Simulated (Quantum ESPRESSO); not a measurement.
## Bands by layer and vacuum level of the (110) face of hcp Be (28-atom slab)

Aim: the bands that angle-resolved photoemission would see on the (110) face of hcp Be (28-atom slab), and the vacuum level.

Program: Quantum ESPRESSO 7.5. Level of theory: DFT, PBEsol, plane waves, ultrasoft GBRV pseudopotentials, scalar-relativistic. Results are calculated unless marked as measured.

Most raw output is cut from this account.

## Step 1: Set-up

The cell holds 28 atoms: 28 Be. Its edges and angles: a = 3.584 Å, b = 3.958 Å, c = 28.854 Å, α = 90.0°, β = 90.0°, γ = 90.0°. It derives from Be. How the cell was made: stoichiometric; both faces alike. Regions: L1, 2 atoms (2 Be); L2, 2 atoms (2 Be); L3, 2 atoms (2 Be); mid, 8 atoms (8 Be); rest, 14 atoms (14 Be). Vacuum lies along c.

## Step 2: Relaxation

Levels and vacuum steps follow bond lengths, so the atoms are relaxed first. 12 atoms are held to stand for the bulk.

File relax.in:

```
&control
  calculation = 'relax'
  prefix = 'pes'
  outdir = './tmp'
  pseudo_dir = './pp'
  tprnfor = .true.
  nstep = 45
  forc_conv_thr = 0.00117
/
&system
  ibrav = 0
  nat = 28
  ntyp = 1
  ecutwfc = 40.0
  ecutrho = 200.0
  occupations = 'smearing'
  nbnd = 76
  smearing = 'fd'
  degauss = 0.00367
/
&electrons
  conv_thr = 1.7e-07
  mixing_beta = 0.3
  electron_maxstep = 120
  mixing_mode = 'local-TF'
/
&ions
/
ATOMIC_SPECIES
Be 9.0122 be_pbesol_v1.4.uspp.F.UPF
CELL_PARAMETERS angstrom
 3.584200000 0.000000000 0.000000000
 0.000000000 3.958255711 0.000000000
 0.000000000 0.000000000 28.854450000
ATOMIC_POSITIONS crystal
Be 0.750000000 0.333333333 0.757403104
Be 0.250000000 0.666666667 0.757403104
Be 0.750000000 0.833333333 0.717802627
Be 0.250000000 0.166666667 0.717802627
Be 0.750000000 0.333333333 0.678202149
Be 0.250000000 0.666666667 0.678202149
Be 0.750000000 0.833333333 0.638601671
Be 0.250000000 0.166666667 0.638601671
[... 16 atom lines left out ...]
Be 0.750000000 0.333333333 0.282197373
Be 0.250000000 0.666666667 0.282197373
Be 0.750000000 0.833333333 0.242596896
Be 0.250000000 0.166666667 0.242596896
K_POINTS automatic
8 8 1 0 0 0
```

Command:

```sh
$ OMP_NUM_THREADS=1 mpirun -n 4 pw.x -nk 4 -in relax.in > relax.out
```

Run time: 34 min. Hardware: 4 MPI ranks of Arm Neoverse V1, shared host.

The run was cut off at its time limit.

## Step 3: Self-consistent run

The self-consistent run comes first.

File scf.in:

```
&control
  calculation = 'scf'
  prefix = 'pes'
  outdir = './tmp'
  pseudo_dir = './pp'
  tprnfor = .true.
/
&system
  ibrav = 0
  nat = 28
  ntyp = 1
  ecutwfc = 40.0
  ecutrho = 200.0
  occupations = 'smearing'
  nbnd = 76
  smearing = 'fd'
  degauss = 0.00367
/
&electrons
  conv_thr = 1.7e-07
  mixing_beta = 0.3
  electron_maxstep = 120
  mixing_mode = 'local-TF'
/
ATOMIC_SPECIES
Be 9.0122 be_pbesol_v1.4.uspp.F.UPF
CELL_PARAMETERS angstrom
 3.584199780 0.000000000 0.000000000
 0.000000000 3.958254040 0.000000000
 0.000000000 0.000000000 28.854449820
ATOMIC_POSITIONS crystal
Be 0.750000000 0.339951140 0.752961180
Be 0.250000000 0.660048860 0.752961180
Be 0.750000000 0.840738460 0.718329230
Be 0.250000000 0.159261540 0.718329230
Be 0.750000000 0.332341740 0.678033790
Be 0.250000000 0.667658260 0.678033790
Be 0.750000000 0.833045210 0.638113310
Be 0.250000000 0.166954790 0.638113310
[... 16 atom lines left out ...]
Be 0.750000000 0.340738460 0.281670770
Be 0.250000000 0.659261540 0.281670770
Be 0.750000000 0.839951140 0.247038820
Be 0.250000000 0.160048860 0.247038820
K_POINTS automatic
10 10 1 0 0 0
```

Command:

```sh
$ OMP_NUM_THREADS=1 mpirun -n 4 pw.x -nk 4 -in scf.in > scf.out
```

Elapsed: 6.4 min, on 4 MPI ranks.

This step gave:

| Quantity | Value |
| --- | --- |
| free energy | -10700.5138 eV |
| Fermi energy | 2.924 eV |

## Step 4: Planar potential and vacuum level

pp.x writes the bare plus Hartree potential and average.x takes its planar mean, whose flat part in the vacuum is the vacuum level.

File pp.in:

```
&inputpp
  prefix = 'pes'
  outdir = './tmp'
  filplot = 'v.dat'
  plot_num = 11
/
```

File average.in:

```
1
v.dat
1.0
400
3
3.779
```

Command:

```sh
$ OMP_NUM_THREADS=1 pp.x -in pp.in > pp.out
$ OMP_NUM_THREADS=1 average.x < average.in > average.out
```

Run time: 1.9 s. Hardware: 1 MPI rank.

Numbers from this step:

- work function, upper face: 4.032 eV
- work function, lower face: 4.032 eV

From the Fermi level. The planar mean, electrostatic potential by z:

```
z (Å)  planar mean, electrostatic potential (eV)
    0                                       4.03
    1                                       4.03
    2                                       4.03
    3                                       4.03
    4                                       4.02
    5                                       3.90
    6                                       2.49
    7                                      -4.81
    8                                      -5.86
    9                                      -5.72
   10                                      -5.65
   11                                      -5.77
   12                                      -5.75
   13                                      -5.89
   14                                      -5.72
   15                                      -5.60
   16                                      -5.71
   17                                      -5.88
   18                                      -5.88
   19                                      -5.51
   20                                      -5.50
   21                                      -6.35
   22                                      -4.31
   23                                       2.94
   24                                       3.94
   25                                       4.02
   26                                       4.03
   27                                       4.03
   28                                       4.03
```

## Step 5: Projected DOS and spectra

projwfc.x splits the states by atom and shell, which the spectra need, since each shell has its own cross section.

File projwfc.in:

```
&projwfc
  prefix = 'pes'
  outdir = './tmp'
  filpdos = 'pes'
  ngauss = 0
  degauss = 0.01102
  DeltaE = 0.05
  Emin = -27.08
  Emax = 14.92
/
```

Command:

```sh
$ OMP_NUM_THREADS=1 mpirun -n 4 projwfc.x -in projwfc.in > projwfc.out
```

Run time: 9.6 s. Hardware: 4 MPI ranks; 40 s of CPU time.

Numbers from this step:

| Quantity | Value |
| --- | --- |
| zero of energy | Fermi level |
| share of occupied states in no projected shell | 0.0037 of the occupied states in the window |
| DOS at the Fermi level | 2.977 states/eV/cell |

The DOS has structure finer than the step of the table below, so its rows give means over 0.5 eV, whole bins alone (the curve runs from -12.9 to 3.67 eV). Peaks (eV: height): total -5.43: 7.4, -4.13: 8.2, -2.93: 9.13, -2.33: 10.7, -1.73: 8.08, 1.47: 8.53, 2.17: 11.4; Be 2p -5.43: 5.92, -4.13: 7.02, -2.93: 8.05, -2.33: 9.48, -1.63: 7.38, 1.47: 6.50, 2.07: 8.07; Be 2s -5.43: 1.46, -2.33: 1.12, 2.17: 3.29.

The DOS by E, zero at the Fermi level; means over each step; values in states/eV/cell:

```
E (eV)   total    Be 2p   Be 2s
 -12.0       0        0       0
 -11.5  0.0124  0.00163  0.0108
 -11.0   0.684    0.177   0.507
 -10.5    1.64    0.692   0.943
 -10.0    2.32     1.24    1.08
  -9.5    2.91     1.76    1.15
  -9.0    3.24     2.10    1.13
  -8.5    3.83     2.60    1.22
  -8.0    4.03     2.85    1.18
  -7.5    4.50     3.26    1.23
  -7.0    5.03     3.73    1.29
  -6.5    5.08     3.86    1.20
  -6.0    5.63     4.34    1.27
  -5.5    6.42     5.12    1.28
  -5.0    6.02     4.93    1.07
  -4.5    7.28     6.11    1.14
  -4.0    7.69     6.68   0.972
  -3.5    6.79     6.04   0.714
  -3.0    7.92     6.99   0.894
  -2.5    8.81     7.78   0.985
  -2.0    7.32     6.64   0.636
  -1.5    6.65     6.09   0.521
  -1.0    4.08     3.86   0.205
  -0.5    2.82     2.66   0.143
   0.0    2.74     2.60   0.124
   0.5    2.91     2.51   0.382
   1.0    7.73     5.93    1.73
   1.5    8.01     6.02    1.89
   2.0    9.95     7.17    2.63
   2.5    9.23     6.69    2.36
   3.0    5.69     4.54   0.956
```

Sums over each group's atoms; a table of it gives point samples, which can step over narrow peaks. Table of DOS of the group by E, zero at the Fermi level; 7 of 10 lines; values in states/eV:

```
E (eV)  other layers: Be 2p  middle: Be 2p  other layers: Be 2s  layer 2: Be 2p  layer 1: Be 2p  layer 3: Be 2p  middle: Be 2s
   -12                    0              0                    0               0               0               0              0
   -11               0.0729         0.0648                0.224         0.00798         0.00495         0.00973          0.250
   -10                0.654          0.434                0.566          0.0600          0.0428          0.0752          0.332
    -9                 1.06          0.659                0.530           0.113          0.0742           0.157          0.340
    -8                 1.35          0.913                0.579           0.169           0.106           0.246          0.326
    -7                 1.89           1.16                0.648           0.272           0.144           0.347          0.376
    -6                 2.21           1.25                0.649           0.356           0.160           0.358          0.320
    -5                 2.39           1.43                0.524           0.357           0.175           0.366          0.253
    -4                 3.46           2.00                0.498           0.574           0.329           0.444          0.225
    -3                 3.52           2.13                0.470           0.600           0.492           0.465          0.216
    -2                 3.17           1.45                0.301           0.539           0.684           0.389          0.124
    -1                 1.93           1.02               0.0977           0.303           0.348           0.236         0.0514
     0                 1.40          0.682               0.0660           0.165           0.323           0.141         0.0338
     1                 3.17          0.963                0.910           0.447            1.22           0.264          0.267
     2                 3.51           2.46                 1.31           0.253           0.664           0.461          0.988
     3                 2.16          0.980                0.368           0.253           0.522           0.366          0.265
```

This run's widths, added to any smearing of the DOS itself: Gaussian 0.3 eV, Lorentzian 0.2 eV. Table of intensity by binding energy, zero at the Fermi level; values in % of the maximum within 13 eV:

```
binding energy (eV)  21.2 eV  100 eV  900 eV  1486.7 eV  5414.7 eV
                 -1     1.52    1.38    1.04       1.02       1.01
                  0     16.1    11.7    7.02       6.82       6.60
                  1     46.2    33.7    20.5       19.9       19.3
                  2     83.3    75.7    54.0       52.9       51.8
                  3     89.0    89.1    71.5       70.5       69.5
                  4     86.1    92.0    78.1       77.2       76.3
                  5     72.8    90.5    86.6       86.2       85.9
                  6     68.9    97.2    98.7       98.7       98.6
                  7     61.9    93.0    99.1       99.3       99.5
                  8     51.4    82.3    91.6       92.0       92.4
                  9     42.6    74.6    87.2       87.8       88.5
                 10     32.1    64.3    80.8       81.6       82.5
                 11     11.6    26.7    38.3       39.0       39.7
                 12        -    2.02    2.51       2.53       2.56
```

Maxima picked by a test of local sharpness, so broad peaks and shoulders can be missing; peaks within 0.45 eV of a curve's cut are left out. Valence peaks, by row:

```
photon energy (eV)  binding energy (eV)  height (% of the maximum within 13 eV)  main shell  its share (%)
              21.2                6.954                                   62.13       Be 2p          61.88
              21.2                5.404                                   76.29       Be 2p          69.21
              21.2                4.154                                   87.77       Be 2p          77.16
              21.2                2.404                                     100       Be 2p          81.92
               100                9.254                                   75.49       Be 2s          89.19
               100                8.254                                   84.48       Be 2s          86.14
               100                7.004                                   93.19       Be 2s          83.07
               100                6.104                                   97.68       Be 2s             81
               100                5.454                                   99.53       Be 2s          78.37
               100                4.654                                   98.59       Be 2s          74.68
               100                2.404                                     100       Be 2s          63.48
               900                9.304                                   89.38       Be 2s          99.02
               900                8.304                                   94.56       Be 2s          98.68
               900                7.054                                   99.41       Be 2s          98.32
               900                6.154                                     100       Be 2s          98.04
               900                5.454                                   98.93       Be 2s          97.66
               900                4.704                                   91.35       Be 2s          97.15
               900                2.454                                    76.4       Be 2s          95.43
              1487                9.304                                   90.04       Be 2s          99.42
              1487                8.304                                      95       Be 2s          99.22
              1487                7.054                                   99.62       Be 2s             99
              1487                6.154                                     100       Be 2s          98.83
              1487                5.454                                   98.77       Be 2s          98.61
              1487                4.704                                   90.84       Be 2s           98.3
              1487                2.454                                   75.17       Be 2s          97.26
              5415                9.304                                   90.76       Be 2s          99.84
              5415                8.304                                   95.47       Be 2s          99.78
              5415                7.054                                   99.85       Be 2s          99.72
              5415                6.154                                     100       Be 2s          99.68
              5415                5.454                                   98.59       Be 2s          99.61
              5415                4.704                                   90.29       Be 2s          99.53
              5415                2.454                                   73.85       Be 2s          99.23
```

Sums over each group's atoms; left-over states aren't shared out by site. Site centres, by row:

```
       group  element  shell  occupied states  centre of occupied part (eV)  centre up to the window's top (eV)
     layer 1       Be     2s           0.8819                        -5.074                              -2.636
     layer 1       Be     2p            2.868                        -3.351                             -0.8837
     layer 2       Be     2s           0.7718                        -6.282                              -4.048
     layer 2       Be     2p            3.438                        -4.156                              -2.756
     layer 3       Be     2s           0.7113                        -6.693                              -3.244
     layer 3       Be     2p            3.245                        -4.682                              -2.702
      middle       Be     2s            2.839                          -6.7                               -3.15
      middle       Be     2p            13.13                        -4.648                              -2.742
other layers       Be     2s            5.219                        -6.345                              -3.299
other layers       Be     2p            22.69                          -4.4                               -2.44
```

Window up to 3.7 eV. Shell moments, by row:

```
element  shell  occupied states an atom  centre of occupied part (eV)  rms width of occupied part (eV)  centre up to the window's top (eV)  rms width up to the window's top (eV)
     Be     2s                   0.3723                        -6.353                            2.704                              -3.244                                  4.659
     Be     2p                    1.621                        -4.407                            2.527                              -2.435                                   3.68
```

Recipe: projected DOS times atomic cross section and asymmetry factor (linear light, 30° from the polarisation), occupied states only, Fermi edge at 300 K, a Lorentzian width of 0.2 eV growing by 0 eV per eV of binding energy, and a resolution of 0.3 eV. Each atom is damped by exp[−depth/(λ cos θ)], θ = 30° from the normal, λ from the universal curve. Curves are cut 10 eV under the photon energy, above any shell that the free atom's threshold puts out of reach, or at the lower edge of the window: 11.2 eV at 21.2 eV, 13 eV at 100 eV, 13 eV at 900 eV, 13 eV at 1486.7 eV and 13 eV at 5414.7 eV. Matrix elements of the solid and inelastic losses aren't modelled, nor non-dipole terms, which matter above 3 keV.

How the area divides among the shells (%):

```
shell  21.2 eV  100 eV  900 eV  1486.7 eV  5414.7 eV
Be 2s     29.2    76.1    97.5       98.5       99.6
Be 2p     70.8    23.9     2.5        1.5        0.4
```

The DOS rests on a finite mesh, so a small value at the Fermi level is uncertain. At the Fermi level the DOS is 2.98 states/eV a cell, and on the broadened curves Be 2p holds 95 % of the total there.

[end of part 1 of 3]

[Logs are printed without paths, hosts, clocks, repeated set-up lines and the standing remarks that a program may print on its own settings, such as how far it seeks lower states.]

[Hosts, paths, dates, database ids (printed as entryN), source tags and the programs' standing remarks are cut or masked in the printed files.]

[Maps of the electrostatic potential energy from the unnamed code leave out the sawtooth potential of an applied field or a dipole correction, so their vacuum need not be flat; work functions include it.]
